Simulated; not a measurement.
# H_O (+2) in a 81-atom cell of Li2O (Fm-3m)

Wanted: the geometry of H_O at charge +2 in Li2O (Fm-3m), and the states that it brings. We take a cell of 81 host atoms with 1 O taken out and 1 H put in.

Method: plane-wave PAW DFT, PBEsol; relaxation and single points of a defect supercell at fixed charge in a uniform background.

**1. Starting point**

The cell holds 81 atoms: 54 Li, 26 O and 1 H. Cell: a = 9.712 Å, b = 9.712 Å, c = 9.712 Å, α = 60.0°, β = 60.0°, γ = 60.0°. It derives from Li2O (space group Fm-3m). Nearest the centre at fractional (0.667, 0.333, 0.667): H72 at 0.00 Å, Li62 at 1.98 Å, Li44 at 1.98 Å, Li58 at 1.98 Å, Li40 at 1.98 Å, Li31 at 1.98 Å, Li68 at 1.98 Å, Li34 at 1.98 Å. The cell carries charge +2.

Known beforehand: the electronic dielectric constant, 2.94, and the static one, 7.44, from a response run on this crystal (DFPT, PBEsol) at that run's own cell.

The cell's shortest repeat is 9.7 Å.

Spin is on, and the cell's moment is fixed at 1 μB.

**2. Relaxing the atoms, PBEsol**

Random displacements of about 0.05 Å break the site symmetry at the start, so that the relaxation can reach a distorted minimum if there is one. Forces are taken at one point at (¼, ¼, ¼). The cell holds 2 electrons fewer than the neutral one, with a uniform background that keeps it neutral on the whole. The electron count is odd, so at least one spin is unpaired; this run locks the moment at 1 μB.

The input, qp2_M1.relax/input.yaml:

```yaml
crystal:
  lattice:
    - [0.0, 6.86718926, 6.86718926]
    - [6.86718926, 0.0, 6.86718926]
    - [6.86718926, 6.86718926, 0.0]
  atoms:
    - { symbol: Li, position: [0.25, 0.25, 0.25] }
    - { symbol: Li, position: [0.08333333, 0.08333333, 0.08333333] }
    - { symbol: O, position: [0.0, 0.0, 0.0] }
    - { symbol: Li, position: [0.25, 0.25, 0.58333333] }
    - { symbol: Li, position: [0.08333333, 0.08333333, 0.41666667] }
    - { symbol: O, position: [0.0, 0.0, 0.33333333] }
    - { symbol: Li, position: [0.25, 0.25, 0.91666667] }
    - { symbol: Li, position: [0.08333333, 0.08333333, 0.75] }
    - { symbol: O, position: [0.0, 0.0, 0.66666667] }
    - { symbol: Li, position: [0.25, 0.58333333, 0.25] }
    - { symbol: Li, position: [0.08333333, 0.41666667, 0.08333333] }
    - { symbol: O, position: [0.0, 0.33333333, 0.0] }
    - { symbol: Li, position: [0.25, 0.58333333, 0.58333333] }
    - { symbol: Li, position: [0.08333333, 0.41666667, 0.41666667] }
    - { symbol: O, position: [0.0, 0.33333333, 0.33333333] }
    - { symbol: Li, position: [0.25, 0.58333333, 0.91666667] }
    - { symbol: Li, position: [0.08333333, 0.41666667, 0.75] }
    - { symbol: O, position: [0.0, 0.33333333, 0.66666667] }
    - { symbol: Li, position: [0.25, 0.91666667, 0.25] }
    - { symbol: Li, position: [0.08333333, 0.75, 0.08333333] }
    - { symbol: O, position: [0.0, 0.66666667, 0.0] }
    - { symbol: Li, position: [0.25, 0.91666667, 0.58333333] }
    - { symbol: Li, position: [0.08333333, 0.75, 0.41666667] }
    - { symbol: O, position: [0.0, 0.66666667, 0.33333333] }
    - { symbol: Li, position: [0.25, 0.91666667, 0.91666667] }
    - { symbol: Li, position: [0.08333333, 0.75, 0.75] }
    - { symbol: O, position: [0.0, 0.66666667, 0.66666667] }
    - { symbol: Li, position: [0.58333333, 0.25, 0.25] }
    - { symbol: Li, position: [0.41666667, 0.08333333, 0.08333333] }
    - { symbol: O, position: [0.33333333, 0.0, 0.0] }
    - { symbol: Li, position: [0.58333333, 0.25, 0.58333333] }
    - { symbol: Li, position: [0.41666667, 0.08333333, 0.41666667] }
    - { symbol: O, position: [0.33333333, 0.0, 0.33333333] }
    - { symbol: Li, position: [0.58333333, 0.25, 0.91666667] }
    - { symbol: Li, position: [0.41666667, 0.08333333, 0.75] }
    - { symbol: O, position: [0.33333333, 0.0, 0.66666667] }
    - { symbol: Li, position: [0.58333333, 0.58333333, 0.25] }
    - { symbol: Li, position: [0.41666667, 0.41666667, 0.08333333] }
    - { symbol: O, position: [0.33333333, 0.33333333, 0.0] }
    - { symbol: Li, position: [0.58333333, 0.58333333, 0.58333333] }
    - { symbol: Li, position: [0.41666667, 0.41666667, 0.41666667] }
    - { symbol: O, position: [0.33333333, 0.33333333, 0.33333333] }
    - { symbol: Li, position: [0.58333333, 0.58333333, 0.91666667] }
    - { symbol: Li, position: [0.41666667, 0.41666667, 0.75] }
    - { symbol: O, position: [0.33333333, 0.33333333, 0.66666667] }
    - { symbol: Li, position: [0.58333333, 0.91666667, 0.25] }
    - { symbol: Li, position: [0.41666667, 0.75, 0.08333333] }
    - { symbol: O, position: [0.33333333, 0.66666667, 0.0] }
    - { symbol: Li, position: [0.58333333, 0.91666667, 0.58333333] }
    - { symbol: Li, position: [0.41666667, 0.75, 0.41666667] }
    - { symbol: O, position: [0.33333333, 0.66666667, 0.33333333] }
    - { symbol: Li, position: [0.58333333, 0.91666667, 0.91666667] }
    - { symbol: Li, position: [0.41666667, 0.75, 0.75] }
    - { symbol: O, position: [0.33333333, 0.66666667, 0.66666667] }
    - { symbol: Li, position: [0.91666667, 0.25, 0.25] }
    - { symbol: Li, position: [0.75, 0.08333333, 0.08333333] }
    - { symbol: O, position: [0.66666667, 0.0, 0.0] }
    - { symbol: Li, position: [0.91666667, 0.25, 0.58333333] }
    - { symbol: Li, position: [0.75, 0.08333333, 0.41666667] }
    - { symbol: O, position: [0.66666667, 0.0, 0.33333333] }
    - { symbol: Li, position: [0.91666667, 0.25, 0.91666667] }
    - { symbol: Li, position: [0.75, 0.08333333, 0.75] }
    - { symbol: O, position: [0.66666667, 0.0, 0.66666667] }
    - { symbol: Li, position: [0.91666667, 0.58333333, 0.25] }
    - { symbol: Li, position: [0.75, 0.41666667, 0.08333333] }
    - { symbol: O, position: [0.66666667, 0.33333333, 0.0] }
    - { symbol: Li, position: [0.91666667, 0.58333333, 0.58333333] }
    - { symbol: Li, position: [0.75, 0.41666667, 0.41666667] }
    - { symbol: O, position: [0.66666667, 0.33333333, 0.33333333] }
    - { symbol: Li, position: [0.91666667, 0.58333333, 0.91666667] }
    - { symbol: Li, position: [0.75, 0.41666667, 0.75] }
    - { symbol: H, position: [0.66666667, 0.33333333, 0.66666667] }
    - { symbol: Li, position: [0.91666667, 0.91666667, 0.25] }
    - { symbol: Li, position: [0.75, 0.75, 0.08333333] }
    - { symbol: O, position: [0.66666667, 0.66666667, 0.0] }
    - { symbol: Li, position: [0.91666667, 0.91666667, 0.58333333] }
    - { symbol: Li, position: [0.75, 0.75, 0.41666667] }
    - { symbol: O, position: [0.66666667, 0.66666667, 0.33333333] }
    - { symbol: Li, position: [0.91666667, 0.91666667, 0.91666667] }
    - { symbol: Li, position: [0.75, 0.75, 0.75] }
    - { symbol: O, position: [0.66666667, 0.66666667, 0.66666667] }
  host:
    repeats: [3, 3, 3]
    atoms:
      - { symbol: Li, position: [0.75, 0.75, 0.75] }
      - { symbol: Li, position: [0.25, 0.25, 0.25] }
      - { symbol: O, position: [0.0, 0.0, 0.0] }
total_charge: 2
basis:
  ecutwfc: 420
  xc_grid: 2
hamiltonian:
  xc: pbesol
  pseudopotentials: { kind: paw, paw: { folder: soft_1 }, xc_functional: pbe }
kpoints:
  mp_grid: { grid: [1, 1, 1], shift: [0.25, 0.25, 0.25] }
magnetization:
  spin_polarized: true
  initial_magnetization: 1
  spin_locking: { lock_magnetization: hard }
scf:
  occupations: { method: fixed }
  max_iter: 80
output:
  forces: true
  charged_corrections:
    epsilon: 2.94
    static_epsilon: 7.44
    defect_position: [0.666667, 0.333333, 0.666667]
relax:
  f_tol: 0.02
  max_steps: 80
  random_displacement: { amplitude: 0.05, seed: 1302 }
checkpoint:
  write: "../qp2_M1.relax.run"
  compress: false
  write_wavefunctions: true
  write_every: 100000
```

On the command line:

```bash
> dft run input.yaml --threads 4 --pin off --max-ram 7536MiB --backend cpu --events-out ev --progress --plain --runs-dir out
```

Numbers of over 12 decimals in the logs are rounded to 6 here.

What it wrote:

```text
[... repeated set-up lines and file paths are left out, and long positions are rounded to six places ...]
Engine: dft, aarch64-unknown-linux-gnu
Pseudopotentials: kind: paw
Pseudopotential: Li, paw, valence charge 3, recommended cutoff 420 eV (normal), soft_1/Li.paw
Pseudopotential: O, paw, valence charge 6, recommended cutoff 420 eV (normal), soft_1/O.paw
Pseudopotential: H, paw, valence charge 1, recommended cutoff 420 eV (normal), soft_1/H.paw
Functional definition: PBEsol
  exchange = pbesol_x
  correlation = pbesol_c
Crystal: 81 atoms, lattice volume = 647.690 Å³
Basis set: ecut = 420 eV, 12627 PW (Γ), exchange–correlation on 144×144×144 points (8 copies of the dense FFT grid, shifted against one another)
Bands: 240, of which v1, the nominal top of the filled ones, is band 159 counted from 1 (158 counted from 0)
Symmetry: 1 space group operations
k-points: 1
Non-local potential: Li, projectors of the file, l = 0: 3, l = 1: 2, l = 2: 1
Non-local potential: O, projectors of the file, l = 0: 2, l = 1: 2, l = 2: 1
Non-local potential: H, projectors of the file, l = 0: 2, l = 1: 1
PAW form: soft (Blöchl's): semilocal exchange-correlation on the pseudo side does not see the compensation charge
PAW frozen core: O, regenerated for the run's functional, and the local potential with it (the file was generated under x = pbe(κ = 0.804, μ = 0.219515), c = pbe(β = 0.066725))
PAW one-centre angular grid: Li, 110 points (default); XC on 64 Gauss nodes
PAW one-centre angular grid: O, 110 points (default); XC on 64 Gauss nodes
PAW one-centre angular grid: H, 110 points (default); XC on 64 Gauss nodes
Initial density: superposition of atomic densities (chi_scale 0.1, normalization cell, long waves kept (reshape's long-wave potential 0.38 eV rms))
Starting moments: Σ|m| = 1 μB on 81 of 81 sites
Initial wavefunctions: pseudopotential atomic-orbital guess
Functional: x = pbesol(κ = 0.804, μ = 0.123457), c = pbesol(β = 0.046)
SCF iter   1: F=—  HF=-25644.952221 eV  |F-HF|=—  |Δ(HF+E_count)|=         —  Δρ=2.83e-2 (↑2.51e-2 ↓2.83e-2)  dr2=1.27e1  dr2_m=9.86e-2  M=1.000 μB ∫|m|=1.013 μB  β_m=0.30  ethr=3.10e-3  ⟨swp⟩=4.0  Hψ=1464  notcnv=0  defer=154
preconditioner: auto → Resta (q_TF=auto, 2.422 Å⁻¹)  ε∞=2.9  [insulator: Δε(μ)=0.041 eV  Ē_g=15.369 eV  n_scr=168 (ndim 8)  ℏωp=21.1 eV  f_vac=0.000  ε∞_Penn≈2.9]
spin=Collinear: Resta preconditioning applied to the charge; magnetization (m = ρ↑ − ρ↓) channel mixes plain (no charge-response kernel on spin).
SCF iter   2: F=—  HF=-25644.823399 eV  |F-HF|=—  |Δ(HF+E_count)|=   1.29e-1  Δρ=2.07e-2 (↑1.88e-2 ↓2.07e-2)  dr2=7.24e0  dr2_m=3.78e-2  M=1.000 μB ∫|m|=1.026 μB  β_m=0.65  ethr=3.10e-3  ⟨swp⟩=1.5  Hψ=498  notcnv=0  defer=154
SCF iter   3: F=—  HF=-25647.409282 eV  |F-HF|=—  |Δ(HF+E_count)|=    2.59e0  Δρ=2.50e-2 (↑1.05e-2 ↓2.50e-2)  dr2=8.87e0  dr2_m=4.39e-1  M=1.000 μB ∫|m|=1.202 μB  β_m=0.48  ethr=2.28e-3  ⟨swp⟩=2.0  Hψ=500  notcnv=0  defer=154
SCF iter   4: F=—  HF=-25646.097023 eV  |F-HF|=—  |Δ(HF+E_count)|=    1.31e0  Δρ=5.58e-3 (↑2.06e-3 ↓5.58e-3)  dr2=3.57e-1  dr2_m=3.24e-2  M=1.000 μB ∫|m|=1.143 μB  β_m=0.49  ethr=2.28e-3  ⟨swp⟩=2.0  Hψ=502  notcnv=0  defer=155
SCF iter   5: F=—  HF=-25646.093527 eV  |F-HF|=—  |Δ(HF+E_count)|=   3.50e-3  Δρ=2.14e-3 (↑1.50e-3 ↓2.14e-3)  dr2=5.45e-2  dr2_m=4.50e-3  M=1.000 μB ∫|m|=1.138 μB  β_m=0.60  ethr=1.13e-4  ⟨swp⟩=2.0  Hψ=500  notcnv=0  defer=159
SCF iter   6: F=—  HF=-25646.122726 eV  |F-HF|=—  |Δ(HF+E_count)|=   2.92e-2  Δρ=2.13e-3 (↑8.15e-4 ↓2.13e-3)  dr2=4.84e-2  dr2_m=4.53e-3  M=1.000 μB ∫|m|=1.149 μB  β_m=0.59  ethr=1.72e-5  ⟨swp⟩=2.0  Hψ=519  notcnv=0  defer=159
SCF iter   7: F=—  HF=-25646.129874 eV  |F-HF|=—  |Δ(HF+E_count)|=   7.15e-3  Δρ=2.06e-3 (↑6.16e-4 ↓2.06e-3)  dr2=4.99e-2  dr2_m=4.17e-3  M=1.000 μB ∫|m|=1.153 μB  β_m=0.47  ethr=1.53e-5  ⟨swp⟩=2.0  Hψ=511  notcnv=0  defer=159
SCF iter   8: F=—  HF=-25646.127953 eV  |F-HF|=—  |Δ(HF+E_count)|=   1.92e-3  Δρ=4.71e-4 (↑2.66e-4 ↓4.71e-4)  dr2=2.52e-3  dr2_m=1.51e-4  M=1.000 μB ∫|m|=1.155 μB  β_m=0.43  ethr=1.53e-5  ⟨swp⟩=2.0  Hψ=336  notcnv=0  defer=159
SCF iter   9: F=—  HF=-25646.128865 eV  |F-HF|=—  |Δ(HF+E_count)|=   9.13e-4  Δρ=2.33e-4 (↑1.14e-4 ↓2.33e-4)  dr2=4.90e-4  dr2_m=6.45e-5  M=1.000 μB ∫|m|=1.156 μB  β_m=0.61  ethr=7.94e-7  ⟨swp⟩=1.0  Hψ=480  notcnv=0  defer=153
SCF iter  10: F=—  HF=-25646.129084 eV  |F-HF|=—  |Δ(HF+E_count)|=   2.18e-4  Δρ=1.37e-4 (↑7.84e-5 ↓1.37e-4)  dr2=2.40e-4  dr2_m=1.23e-5  M=1.000 μB ∫|m|=1.157 μB  β_m=0.51  ethr=1.55e-7  ⟨swp⟩=2.0  Hψ=501  notcnv=0  defer=156
SCF iter  11: F=—  HF=-25646.129083 eV  |F-HF|=—  |Δ(HF+E_count)|=   6.67e-7  Δρ=3.51e-5 (↑1.89e-5 ↓3.51e-5)  dr2=1.53e-5  dr2_m=1.19e-6  M=1.000 μB ∫|m|=1.158 μB  β_m=0.50  ethr=7.57e-8  ⟨swp⟩=2.0  Hψ=500  notcnv=0  defer=157
SCF iter  12: F=—  HF=-25646.129085 eV  |F-HF|=—  |Δ(HF+E_count)|=   1.66e-6  Δρ=2.02e-5 (↑9.30e-6 ↓2.02e-5)  dr2=3.21e-6  dr2_m=5.03e-7  M=1.000 μB ∫|m|=1.158 μB  β_m=0.51  ethr=3.15e-9  ⟨swp⟩=3.0  Hψ=918  notcnv=0
SCF iter  13: F=—  HF=-25646.129086 eV  |F-HF|=—  |Δ(HF+E_count)|=   9.63e-7  Δρ=9.06e-6 (↑4.80e-6 ↓9.06e-6)  dr2=9.37e-7  dr2_m=8.58e-8  M=1.000 μB ∫|m|=1.158 μB  β_m=0.53  ethr=1.01e-9  ⟨swp⟩=2.0  Hψ=805  notcnv=0
[...]
relax step   1: F+E_penalty+E_count = -25646.12908583 eV  Δ(F+E_penalty+E_count) = +0.000e0 eV  max|allowed force component| = 1.097e0 eV/Å  Δτ_max = 0.0000 Å  (14 SCF iters, dr2 threshold 1.00e-5 eV, accepted)
[...]
relax step   2: F+E_penalty+E_count = -25647.07212487 eV  Δ(F+E_penalty+E_count) = -9.430e-1 eV  max|allowed force component| = 4.730e-1 eV/Å  Δτ_max = 0.1141 Å  (9 SCF iters, dr2 threshold 7.52e-5 eV, accepted)
relax step   3: F+E_penalty+E_count = -25647.42473653 eV  Δ(F+E_penalty+E_count) = -3.526e-1 eV  max|allowed force component| = 5.799e-2 eV/Å  Δτ_max = 0.0930 Å  (11 SCF iters, dr2 threshold 1.40e-5 eV, accepted)
relax step   4: F+E_penalty+E_count = -25647.42607222 eV  Δ(F+E_penalty+E_count) = -1.336e-3 eV  max|allowed force component| = 3.657e-2 eV/Å  Δτ_max = 0.0119 Å  (12 SCF iters, accepted)
relax step   5: F+E_penalty+E_count = -25647.42737934 eV  Δ(F+E_penalty+E_count) = -1.307e-3 eV  max|allowed force component| = 2.908e-2 eV/Å  Δτ_max = 0.0102 Å  (11 SCF iters, accepted)
[...]
relax step   6: F+E_penalty+E_count = -25647.42864771 eV  Δ(F+E_penalty+E_count) = -1.268e-3 eV  max|allowed force component| = 1.662e-3 eV/Å  Δτ_max = 0.0043 Å  (10 SCF iters, accepted)
NSCF: frozen V_eff on 1 k-points
the band table was solved once a step of the walk had ended and its energy, with any forces and stress, was formed, with the checks that follow a solve (2318 applications of the Hamiltonian). They found nothing against the state; [...]
SCF converged after 10 iterations
Stability checked in part: among states of this total moment the steps that led to this state did not find it unstable. No probe was made; neither looks for a lower state of another moment (fixed_total_moment; see scf.lower_state_search)
Magnetization: 1.0000 μB (159.0000 up, 158.0000 down)
Absolute magnetization: 1.1568 μB (∫|ρ↑−ρ↓|, with the PAW one-centre terms)
Spin contamination: 0.0007 ħ² per cell (⟨S²⟩ above its minimum at these occupations)
Per-site moments (μB) at R_I (Å): [(-0.000228693, 0.816779), (-0.000266815, 0.812201), (0.049005, 0.810234), [... 78 left out ...]
Free energy (F): -25647.428648 eV
Harris-Foulkes:  -25647.428648 eV  (|F-HF|=1.09e-10)
Internal energy: -25647.428648 eV  (E = F + TS)
E sigma→0 (E₀):  -25647.428648 eV
Fermi energy:    2.788690 (↑ 2.754873, ↓ 2.788690) eV
--- Per-component energies (eV) ---
  E_band       = -4620.279918
  E_kinetic    = 5348.607661
  E_local      = -15519.762779  (includes V_loc(G=0)·N_el)
  E_nonlocal   = 334.163123
  E_hartree    = 5139.267271
  E_xc         = -2363.052757
  E_vxc        = -3042.233004  (∫ρ·V_xc dr)
  E_paw        = -5305.579630  (= ΣΔE_a)
  E_vpaw       = -2019.624984  (= ΣTr[D̂ρ^β])
  E_aug_tail   = 0.035422  (compensation charges beyond the density's cutoff)
  E_ewald      = -13282.024444
  E_core_change = 0.917486  (= ΣΔE_core)
  E_smearing   = -0.000000  (= −TS)
  E_closure    = 0.000000  (closes the sum)
  E_deformation_potential = 35.302071  (in the stress; not in F)
  Σ components = -25647.428648   (vs F -25647.428648, Δ=0.00e0)
--- Forces (eV/Å), atoms counted from 1 ---
  atom   1  Li    -0.00042114    -0.00005590    -0.00015938
  atom   2  Li    -0.00011061     0.00023059    -0.00043538
  [... 28 atoms left out ...]
  atom  31  Li    -0.00058642    -0.00019273    -0.00029954
  [... 2 atoms left out ...]
  atom  34  Li    -0.00012127     0.00063651    -0.00068810
  [... 5 atoms left out ...]
  atom  40  Li    -0.00052705     0.00041318    -0.00021225
  [... 3 atoms left out ...]
  atom  44  Li    -0.00036046     0.00027513     0.00014770
  [... 13 atoms left out ...]
  atom  58  Li     0.00036894    -0.00166226    -0.00085114
  [... 3 atoms left out ...]
  atom  62  Li     0.00034037    -0.00082591     0.00026993
  [... 3 atoms left out ...]
  atom  66  O     -0.00133765    -0.00066540     0.00045138
  [... 1 atom left out ...]
  atom  68  Li     0.00007027     0.00020723    -0.00061207
  [... 2 atoms left out ...]
  atom  71  Li     0.00018935    -0.00037265    -0.00015738
  atom  72  H      0.00038440     0.00051621     0.00084751
  [... 9 atoms left out ...]
  max |Σ_I F_I| component: 5.04e-6 eV/Å
--- Charged-cell corrections in eV (Makov–Payne, q = +2.000 e, ε = 7.440) ---
  F (periodic)     = -25647.428648  (uncorrected; the corrections below are reported, never added to it)
  E_corr1          = +1.292189  (monopole, q²α_M/2εL)
  F Makov-Payne    = -25646.136458  (F + E_corr1; no measured alignment; for a localised charge, not one spread in a band: unchecked)
  no potential alignment in this run, which stands beside a crystal: run the host's input off dft write-host-input, and read the two finished runs by dft place-levels (neither reads a slab, a wire or a sheet, whose cell leaves a vacuum)
--- Band table (eV) ---
  k-point 0 ↑: bands = ["-39.4689", "-39.4468", "-39.4185", "-39.4110", [... 232 left out ...] "16.1057", "16.1489", "16.1629", "16.1664"]
  k-point 0 ↓: bands = ["-39.4694", "-39.4475", "-39.4190", "-39.4112", [... 232 left out ...] "16.1158", "16.1728", "16.1758", "16.1805"]
--- Relaxed structure (6 steps of the walk, 6 accepted, 0 SCFs on fresh bases) ---
  F+E_penalty+E_count = -25647.42864771 eV   max|allowed force component| = 1.662e-3 eV/Å
  atoms:
    - { symbol: Li, position: [0.250258, 0.249568, 0.250270] }
    - { symbol: Li, position: [0.084538, 0.080818, 0.083951] }
    [... 28 atoms left out ...]
    - { symbol: Li, position: [0.577599, 0.244434, 0.577759] }
    [... 2 atoms left out ...]
    - { symbol: Li, position: [0.577713, 0.243687, 0.934175] }
    [... 5 atoms left out ...]
    - { symbol: Li, position: [0.577480, 0.600878, 0.577136] }
    [... 3 atoms left out ...]
    - { symbol: Li, position: [0.399297, 0.422571, 0.755783] }
    [... 13 atoms left out ...]
    - { symbol: Li, position: [0.934295, 0.243865, 0.577601] }
    [... 3 atoms left out ...]
    - { symbol: Li, position: [0.756087, 0.065548, 0.756258] }
    [... 3 atoms left out ...]
    - { symbol: O, position: [0.666760, 0.333255, -0.001187] }
    [... 1 atom left out ...]
    - { symbol: Li, position: [0.755865, 0.422808, 0.399145] }
    [... 2 atoms left out ...]
    - { symbol: Li, position: [0.755990, 0.422039, 0.755639] }
    - { symbol: H, position: [0.666743, 0.333207, 0.666700] }
    [... 9 atoms left out ...]
```

Run time: 2.2 min. Hardware: 4 threads of Arm Neoverse V1, shared host; peak memory 2 GiB; 8.5 min of CPU time.

Relaxation path:

```
step  energy less that of the first step (eV)  largest force component (eV/Å)
   1                                   0.0000                          1.0967
   2                                  -0.9430                          0.4730
   3                                  -1.2957                          0.0580
   4                                  -1.2970                          0.0366
   5                                  -1.2983                          0.0291
   6                                  -1.2996                          0.0017
```

The atoms that moved most (Å, from the sites as typed, ahead of the random displacement):

```
atom      dx      dy      dz  length
Li62  -0.079   0.084  -0.080   0.140
Li40   0.078  -0.084   0.080   0.140
Li68  -0.078  -0.081   0.082   0.139
Li58  -0.081   0.081   0.079   0.139
Li34   0.077   0.081  -0.082   0.139
Li44   0.081  -0.080  -0.079   0.139
Li71   0.076   0.079   0.078   0.135
Li31  -0.076  -0.079  -0.078   0.134
```

The largest force component ends at 0.0017 eV/Å, within the tolerance of 0.02 eV/Å. The energy fell by 1.30 eV, counted from the randomly displaced start.

Neighbours of H72 at the end:

```
atom  distance (Å)
Li31         2.116
Li71         2.117
Li44         2.121
Li34         2.121
Li58         2.122
Li68         2.122
Li62         2.122
Li40         2.123
```

[end of part 1 of 2]

[Logs are printed without paths, hosts, clocks, repeated set-up lines and the standing remarks that a program may print on its own settings, such as how far it seeks lower states.]

[Hosts, paths, dates, database ids (printed as entryN), source tags and the programs' standing remarks are cut or masked in the printed files.]

[A defect's name tells the site on which it was built; relaxed atoms can leave that site.]

[For some hosts the program warned that the k-mesh of the response run may be too coarse for force constants and the static dielectric constant; such warnings are not shown here.]
